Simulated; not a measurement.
# The vacancy V_Al in AlN (P6_3mc) at charge 0, part 2 of 3

How does the lattice of AlN (P6_3mc) respond to V_Al at charge 0, and which states lie at the filling edge? The model is a cell of 96 host atoms with 1 Al taken out.

Plane-wave PAW DFT, PBE; relaxation and single points of a defect supercell.

So far: The structure; Relaxation, PBE.

### 3. Single point

Level of this step: plane-wave PAW DFT, PBE; single point of a neutral defect supercell on the structure relaxed with PBE.

This run also reports how far each state near the gap is spread, and the spin density at the nuclei.

The input, q0_M3.point/input.yaml:

```yaml
crystal:
  checkpoint: "../q0_M3.relax_smeared.run"
  host: checkpoint
basis:
  ecutwfc: 420
  xc_grid: 2
hamiltonian:
  xc: pbe
kpoints:
  mp_grid: { grid: [1, 1, 1] }
magnetization:
  spin_polarized: true
  initial_magnetization: 3
  spin_locking: { lock_magnetization: hard }
scf:
  occupations: { method: fermi_dirac, width: 0.01 }
  max_iter: 80
output:
  forces: true
  eigenvalues: true
  charged_corrections:
    epsilon: [4.48, 4.48, 4.7]
    static_epsilon: [8.29, 8.29, 9.84]
    defect_position: [0.666667, 0.666667, 0.500109]
  eigenstates: { localisation: true }
  populations: true
  efg: {}
  band_densities: [{ bands: [v1, v1] }, { bands: [c1, c1] }]
  write_density: true
  write_potential: true
  volumetric_format: npy
  elf: true
checkpoint:
  read: "../q0_M3.relax_smeared.run"
  write: "../q0_M3.point.run"
  compress: false
  write_wavefunctions: false
  write_every: 100000
```

Started as:

```console
$ dft run input.yaml --threads 4 --pin off --max-ram 9420MiB --backend cpu --events-out ev --progress --plain --runs-dir out
```

Numbers of over 12 decimals in the logs are rounded to 6 here.

Output:

```text
[...]
Warning: the atoms were moved onto the symmetric positions of the space group found under crystal.symmetry.tolerance 1.0e-5 (fractional; [...]
Warning: checkpoint.read: the run can stay near the saved state's solution: 55 site(s) moved relative to the saved geometry (max |Δs| = 4.297e-6 fractional); [...]
crystal.checkpoint: the structure is that of <dir>, a `relax` run, at its step 6: its result, under pbe at a charge of 0 e; 95 atoms read, 0 with a starting moment; crystal.structure_sha256 for this input is
[...]
Crystal: 95 atoms, lattice volume = 1021.939 Å³
Basis set: ecut = 420 eV, 20001 PW (Γ), exchange–correlation on 150×150×144 points (8 copies of the dense FFT grid, shifted against one another)
Bands: 287, of which v1, the nominal top of the filled ones, is band 191 counted from 1 (190 counted from 0)
Symmetry: 6 space group operations
[...]
k-points: 1
[...]
Starting moments: Σ|m| = 3 μB on 95 of 95 sites; this step starts from the density that it was given
[...]
iter 1 solved again at ethr=7.28e-8 eV; its pass at ethr=3.10e-3 eV (dr2=2.77e-4 eV) is discarded
SCF iter   1: F=—  HF=-43817.200628 eV  |F-HF|=—  |Δ(HF+E_count)|=         —  Δρ=2.18e-6 (↑2.01e-6 ↓2.18e-6)  dr2=5.63e-8  dr2_m=2.98e-8  M=3.000 μB ∫|m|=3.233 μB  β_m=0.30  ethr=7.28e-8  ⟨swp⟩=11.0  Hψ=4611  notcnv=0
eigensolver tolerance schedule: the retry pair's looser diagonalisation over-reported the residual by 4921.61 of it (diagonalisation noise at 0.13 of the residual, at the tolerance the schedule requests for it); [...]
[...]
SCF iter   2: F=—  HF=-43817.201704 eV  |F-HF|=—  |Δ(HF+E_count)|=   1.08e-3  Δρ=1.37e-6 (↑1.29e-6 ↓1.37e-6)  dr2=1.01e-8  dr2_m=1.46e-8  M=3.000 μB ∫|m|=3.233 μB  β_m=0.46  ethr=1.48e-11  ⟨swp⟩=13.0  Hψ=4163  notcnv=0
SCF iter   3: F=-43817.201704 eV  HF=-43817.201704 eV  |F-HF|=2.76e-9  |Δ(HF+E_count)|=   1.67e-8  Δρ=5.10e-7 (↑4.72e-7 ↓5.10e-7)  dr2=1.77e-9  dr2_m=1.92e-9  M=3.000 μB ∫|m|=3.233 μB  ethr=2.64e-12  ⟨swp⟩=6.0  Hψ=2327  notcnv=0
SCF 1 converged in 3 iterations: F = -43817.201704 eV  dr2 = 1.77e-9
[...]
SCF converged after 3 iterations
Magnetization: 3.0000 μB (192.0000 up, 189.0000 down)
Absolute magnetization: 3.2390 μB (∫|ρ↑−ρ↓|, with the PAW one-centre terms)
[...]
Per-site moments (μB) at R_I (Å): [(-1.137688041852369e-5, 0.784046), (-1.1376880418519021e-5, 0.784046), (4.346521326829251e-5, 0.783943), [... 92 left out ...]
Free energy (F): -43817.201704 eV
[...]
Internal energy: -43817.201704 eV  (E = F + TS)
E sigma→0 (E₀):  -43817.201704 eV
Fermi energy:    7.204328 (↑ 8.799279, ↓ 7.203288) eV
[...]
--- Forces (eV/Å), atoms counted from 1 ---
  atom   1  Al     0.00010014    -0.00014094    -0.00030307
  atom   2  Al    -0.00010014    -0.00014094    -0.00030307
  [... 70 atoms left out ...]
  atom  73  Al    -0.00044524    -0.00025706    -0.00109105
  atom  74  Al     0.00044524    -0.00025706    -0.00109105
  atom  75  Al    -0.00000000     0.00051412    -0.00109105
  [... 5 atoms left out ...]
  atom  81  N     -0.00046051    -0.00026587    -0.00013327
  atom  82  N      0.00046051    -0.00026587    -0.00013327
  atom  83  N     -0.00000000     0.00053175    -0.00013327
  atom  84  Al     0.00160999     0.00092953     0.00097523
  atom  85  Al    -0.00160999     0.00092953     0.00097523
  atom  86  Al     0.00000000    -0.00185905     0.00097523
  [... 4 atoms left out ...]
  atom  91  N     -0.00000000     0.00000000    -0.00160144
  [... 4 atoms left out ...]
  max |Σ_I F_I| component: 5.13e-4 eV/Å
--- PAW observables at the nuclei: V_zz in 10²¹ V/m², potentials from the cell's mean, atoms counted from 1 ---
  [... 144 lines on atoms farther from the defect left out ...]
  atom  73  Al V_zz =    -0.816903   η = 0.7574   by run symmetry: allowed
            electrostatic potential = -1230.808782 V   contact ρ = 10081.474241 e/Å³   contact ρ_s (e/Å³): all electrons -0.095726, valence -0.096917
  atom  74  Al V_zz =    -0.816903   η = 0.7574   by run symmetry: allowed
[...]
atom  75  Al V_zz =    -0.816903   η = 0.7574   by run symmetry: allowed
[...]
atom  81  N  V_zz =    +7.489733   η = 0.0459   by run symmetry: allowed
[...]
atom  82  N  V_zz =    +7.489733   η = 0.0459   by run symmetry: allowed
[...]
atom  83  N  V_zz =    +7.489733   η = 0.0459   by run symmetry: allowed
[...]
atom  84  Al V_zz =    +1.317721   η = 0.5017   by run symmetry: allowed
[...]
atom  85  Al V_zz =    +1.317721   η = 0.5017   by run symmetry: allowed
[...]
atom  86  Al V_zz =    +1.317721   η = 0.5017   by run symmetry: allowed
[...]
atom  91  N  V_zz =    +6.930109   η = 0.0000   by run symmetry: allowed
[...]
--- Band table (eV) ---
[...]
--- Löwdin populations: 95 sites ---
  site symbol       q [e]    m [muB]
     0     Al      1.9066    -0.0012
     1     Al      1.9066    -0.0012
  [... 70 atoms left out ...]
    72     Al      1.9016    -0.0093
    73     Al      1.9016    -0.0093
    74     Al      1.9016    -0.0093
  [... 5 atoms left out ...]
    80      N      5.7959     0.6598
    81      N      5.7959     0.6598
    82      N      5.7959     0.6598
    83     Al      1.8994    -0.0124
    84     Al      1.8994    -0.0124
    85     Al      1.8994    -0.0124
  [... 4 atoms left out ...]
    90      N      5.8192     0.6071
  [... 4 atoms left out ...]
  spilling = 0.007951 (of n_electrons = 381.000000)
--- Band densities, each state counted as filled ---
  window                                       electrons  max residual (eV)  cut levels
  bands: [v1, v1]                    1.000000 + 1.000000             8.3e-5           2
  bands: [c1, c1]                    1.000000 + 1.000000             9.6e-5           0
```

Run time: 28 s. Hardware: 4 threads of Arm Neoverse V1, shared host; peak memory 1.8 GiB.

From eigenstates.tsv, first k-point; energies on the run's zero. The participation number counts the atoms that a state is spread over, of 95; bands count from 0.

```csv
spin,band,energy (eV),occupation,participation,largest share on,share
down,183,6.265,1.00,37.2,N83,0.07
down,184,6.265,1.00,37.2,N80,0.06
down,185,6.526,1.00,59.1,N31,0.03
down,186,6.526,1.00,59.1,N71,0.02
down,187,6.686,1.00,57.3,N79,0.03
down,188,6.763,1.00,13.1,N91,0.15
down,189,7.653,0.00,3.9,N83,0.46
down,190,7.653,0.00,3.9,N81,0.40
down,191,7.657,0.00,3.9,N91,0.49
down,192,10.878,0.00,93.5,N20,0.01
down,193,11.871,0.00,80.7,Al29,0.02
up,186,6.365,1.00,17.2,N83,0.21
up,187,6.365,1.00,17.2,N81,0.15
up,188,6.385,1.00,7.1,N91,0.36
up,189,6.545,1.00,44.7,N83,0.07
up,190,6.545,1.00,44.7,N82,0.07
up,191,6.749,1.00,49.1,N91,0.07
up,192,10.850,0.00,93.7,N79,0.01
up,193,11.865,0.00,80.5,Al53,0.03
up,194,11.865,0.00,80.5,Al29,0.03
up,195,12.048,0.00,62.8,Al13,0.03
up,196,12.057,0.00,72.3,Al1,0.02
```

Under PBE at the zone centre alone, the highest filled state is spin down, spread over 13 of 95 atoms, and the lowest empty one, 0.89 eV above it, is spin down, spread over 4 of 95 atoms.

Valence electrons by atom (Löwdin), nearest atoms first, with the excess over far atoms of the same element, which can also hold differences between inequivalent host sites (the log counts sites from 0):

```csv
atom,distance from the centre (Å),electrons,excess
N82,2.11,5.796,-0.232
N81,2.11,5.796,-0.232
N83,2.11,5.796,-0.232
N91,2.13,5.819,-0.209
Al85,3.09,1.899,-0.009
Al84,3.09,1.899,-0.009
Al86,3.09,1.899,-0.009
Al74,3.11,1.902,-0.007
```

The largest moments in the atoms' spheres: N81 0.44, N83 0.44, N82 0.44, N91 0.41, N35 0.03, N36 0.03 μB.

Isotropic hyperfine couplings from the contact spin densities (Fermi contact term with core polarisation, no dipolar part), the largest:

| atom | isotope | distance from the centre (Å) | contact spin density (e/Å³) | A (MHz) |
| --- | --- | --- | --- | --- |
| N81 | 14N | 2.11 | 0.467 | 7.4 |
| N82 | 14N | 2.11 | 0.467 | 7.4 |
| N83 | 14N | 2.11 | 0.467 | 7.4 |
| N91 | 14N | 2.13 | 0.400 | 6.4 |
| Al84 | 27Al | 3.09 | -0.106 | -6.1 |
| Al85 | 27Al | 3.09 | -0.106 | -6.1 |
| Al86 | 27Al | 3.09 | -0.106 | -6.1 |
| Al28 | 27Al | 3.15 | -0.105 | -6.1 |
| Al30 | 27Al | 3.14 | -0.105 | -6.1 |
| Al52 | 27Al | 3.14 | -0.105 | -6.1 |

Spin density in the ac plane at fractional y = 0.667, through the centre, with atoms of Al and N within 0.45 Å of it.

Ten even steps from '0' (-0.04 × 1e-1 e/Å³) to '9' (7.61 × 1e-1 e/Å³), each cell a mean:
```
000000000000000000000000000000
000000000000000000000000000000
000000000000000000000000000000
000000000000000000000000000000
000000000000000000011100000000
000000000000000000146200000000
000000000000000000025100000000
000000000000000000169300000000
000000000000000000023100000000
000000000000000000000000000000
000000000000000000000000000000
000000000000000110000000000000
000000000000122741000000000000
000000000000276841000000000000
000000000000132110000000000000
000000000000000000000000000000
000000000000000000000000000000
000000000000000000000000000000
000000000000000000000000000000
000000000000000000000000000000
000000000000000000000000000000
000000000000000000000000000000
000000000000000000000000000000
000000000000000000000000000000
```
Columns run along a (10.8 Å), rows up along c (10.0 Å). Atoms in or near the plane, at fractional coordinates: Al at (0.00, 0.25), Al at (0.17, 0.50), N at (0.17, 0.19), N at (0.00, 0.44), Al at (0.00, 0.75), Al at (0.17, 0.00), N at (0.17, 0.69), N at (0.00, 0.94), Al at (0.50, 0.25), N at (0.67, 0.19), N at (0.48, 0.43), Al at (0.50, 0.75), Al at (0.67, 0.00), N at (0.67, 0.71) and more.

Electrostatic potential energy in the ac plane at fractional y = 0.667, through the centre, with atoms of Al and N within 0.45 Å of it. With pseudopotentials it is smooth inside the atoms' cores, unlike the true potential.

Values in eV, 13 rows by 16 columns, each cell a mean:
```
-36  -3  -5  -5   6  10   9 -25 -35  -2  -5  -5   6  10   9 -23
 -9   7   6   7  10  11  10  -3  -8   8   5   7  10  11  10  -3
 -4   2   9   9   9   9   5  -5  -5   3   3   6  10  10   5  -5
 -3  -3 -29 -15   9  10   4  -5  -3  -4 -37 -22  10  10   4  -5
  2   6 -20  -9  10  11   9   3   2   8  -5   2  12  11  10   4
 10   4  -4  -3   7  10  10  10  11  13  13  13  13  11  10  10
-17  -3  -1  -5   4  10   8 -12  -5  12  13  13  13  11   9  -7
-30   2  -2   0   9  11   6 -33 -21  11  13  13  13  12  10 -17
 -2   6   9  10  10  11   8  -2  -2   7  12  12  11  11   8   0
 -1  -1  -5   1   9  10   4  -5  -1  -2  -3   2   9   9   3  -5
 -5   0 -37 -22  10  11   7  -4  -5  -1 -37 -22  10  11   7  -3
  8   7  -3   1  10  11  10   9   8   8  -3   1  10  11  10   9
  5  -1  -3  -5   4   9   9   7   5   0  -3  -5   5   9   9   7
```
Columns run along a (10.8 Å; values clipped at the 3rd and 97th percentile), rows up along c (10.0 Å). Atoms in or near the plane, at fractional coordinates: Al at (0.00, 0.25), Al at (0.17, 0.50), N at (0.17, 0.19), N at (0.00, 0.44), Al at (0.00, 0.75), Al at (0.17, 0.00), N at (0.17, 0.69), N at (0.00, 0.94), Al at (0.50, 0.25), N at (0.67, 0.19), N at (0.48, 0.43), Al at (0.50, 0.75), Al at (0.67, 0.00), N at (0.67, 0.71) and more.

ELF in the ac plane at fractional y = 0.667, through the centre, with atoms of Al and N within 0.45 Å of it. It is the smooth field of the valence electrons, not physical close to the nuclei.

Ten even steps from '0' (0.02) to '9' (0.88), each cell a mean:
```
489600011002796589600011002797
279710111002785379610011002685
897410110001589897311110001589
984100000000379973111100000368
222344421000122223566541000112
005888873101100007977874100100
028974885101100029952795101100
048952784100110038975884000110
026899973000011015788762000010
012689851000000001244320000000
443222210000234320000000000234
887300001002688863000000002578
489600011003886786200000003797
279710111003762587200000002685
897410100002688996100000001589
984100000001489983000000000369
212344421000123212345431000112
005888873100100006888874001100
028974885101100018975885101100
038952784100110038952784000110
026898973000010026888973000010
012689851000000012699851000000
442222210000234432223210000134
888300001001588888200001001578
```
Columns run along a (10.8 Å), rows up along c (10.0 Å). Atoms in or near the plane, at fractional coordinates: Al at (0.00, 0.25), Al at (0.17, 0.50), N at (0.17, 0.19), N at (0.00, 0.44), Al at (0.00, 0.75), Al at (0.17, 0.00), N at (0.17, 0.69), N at (0.00, 0.94), Al at (0.50, 0.25), N at (0.67, 0.19), N at (0.48, 0.43), Al at (0.50, 0.75), Al at (0.67, 0.00), N at (0.67, 0.71) and more.

[end of part 2 of 3]

[Logs are printed without paths, hosts, clocks, repeated set-up lines and the standing remarks that a program may print on its own settings, such as how far it seeks lower states.]

[Hosts, paths, dates, database ids (printed as entryN), source tags and the programs' standing remarks are cut or masked in the printed files.]

[A defect's name tells the site on which it was built; relaxed atoms can leave that site.]

[For some hosts the program warned that the k-mesh of the response run may be too coarse for force constants and the static dielectric constant; such warnings are not shown here.]
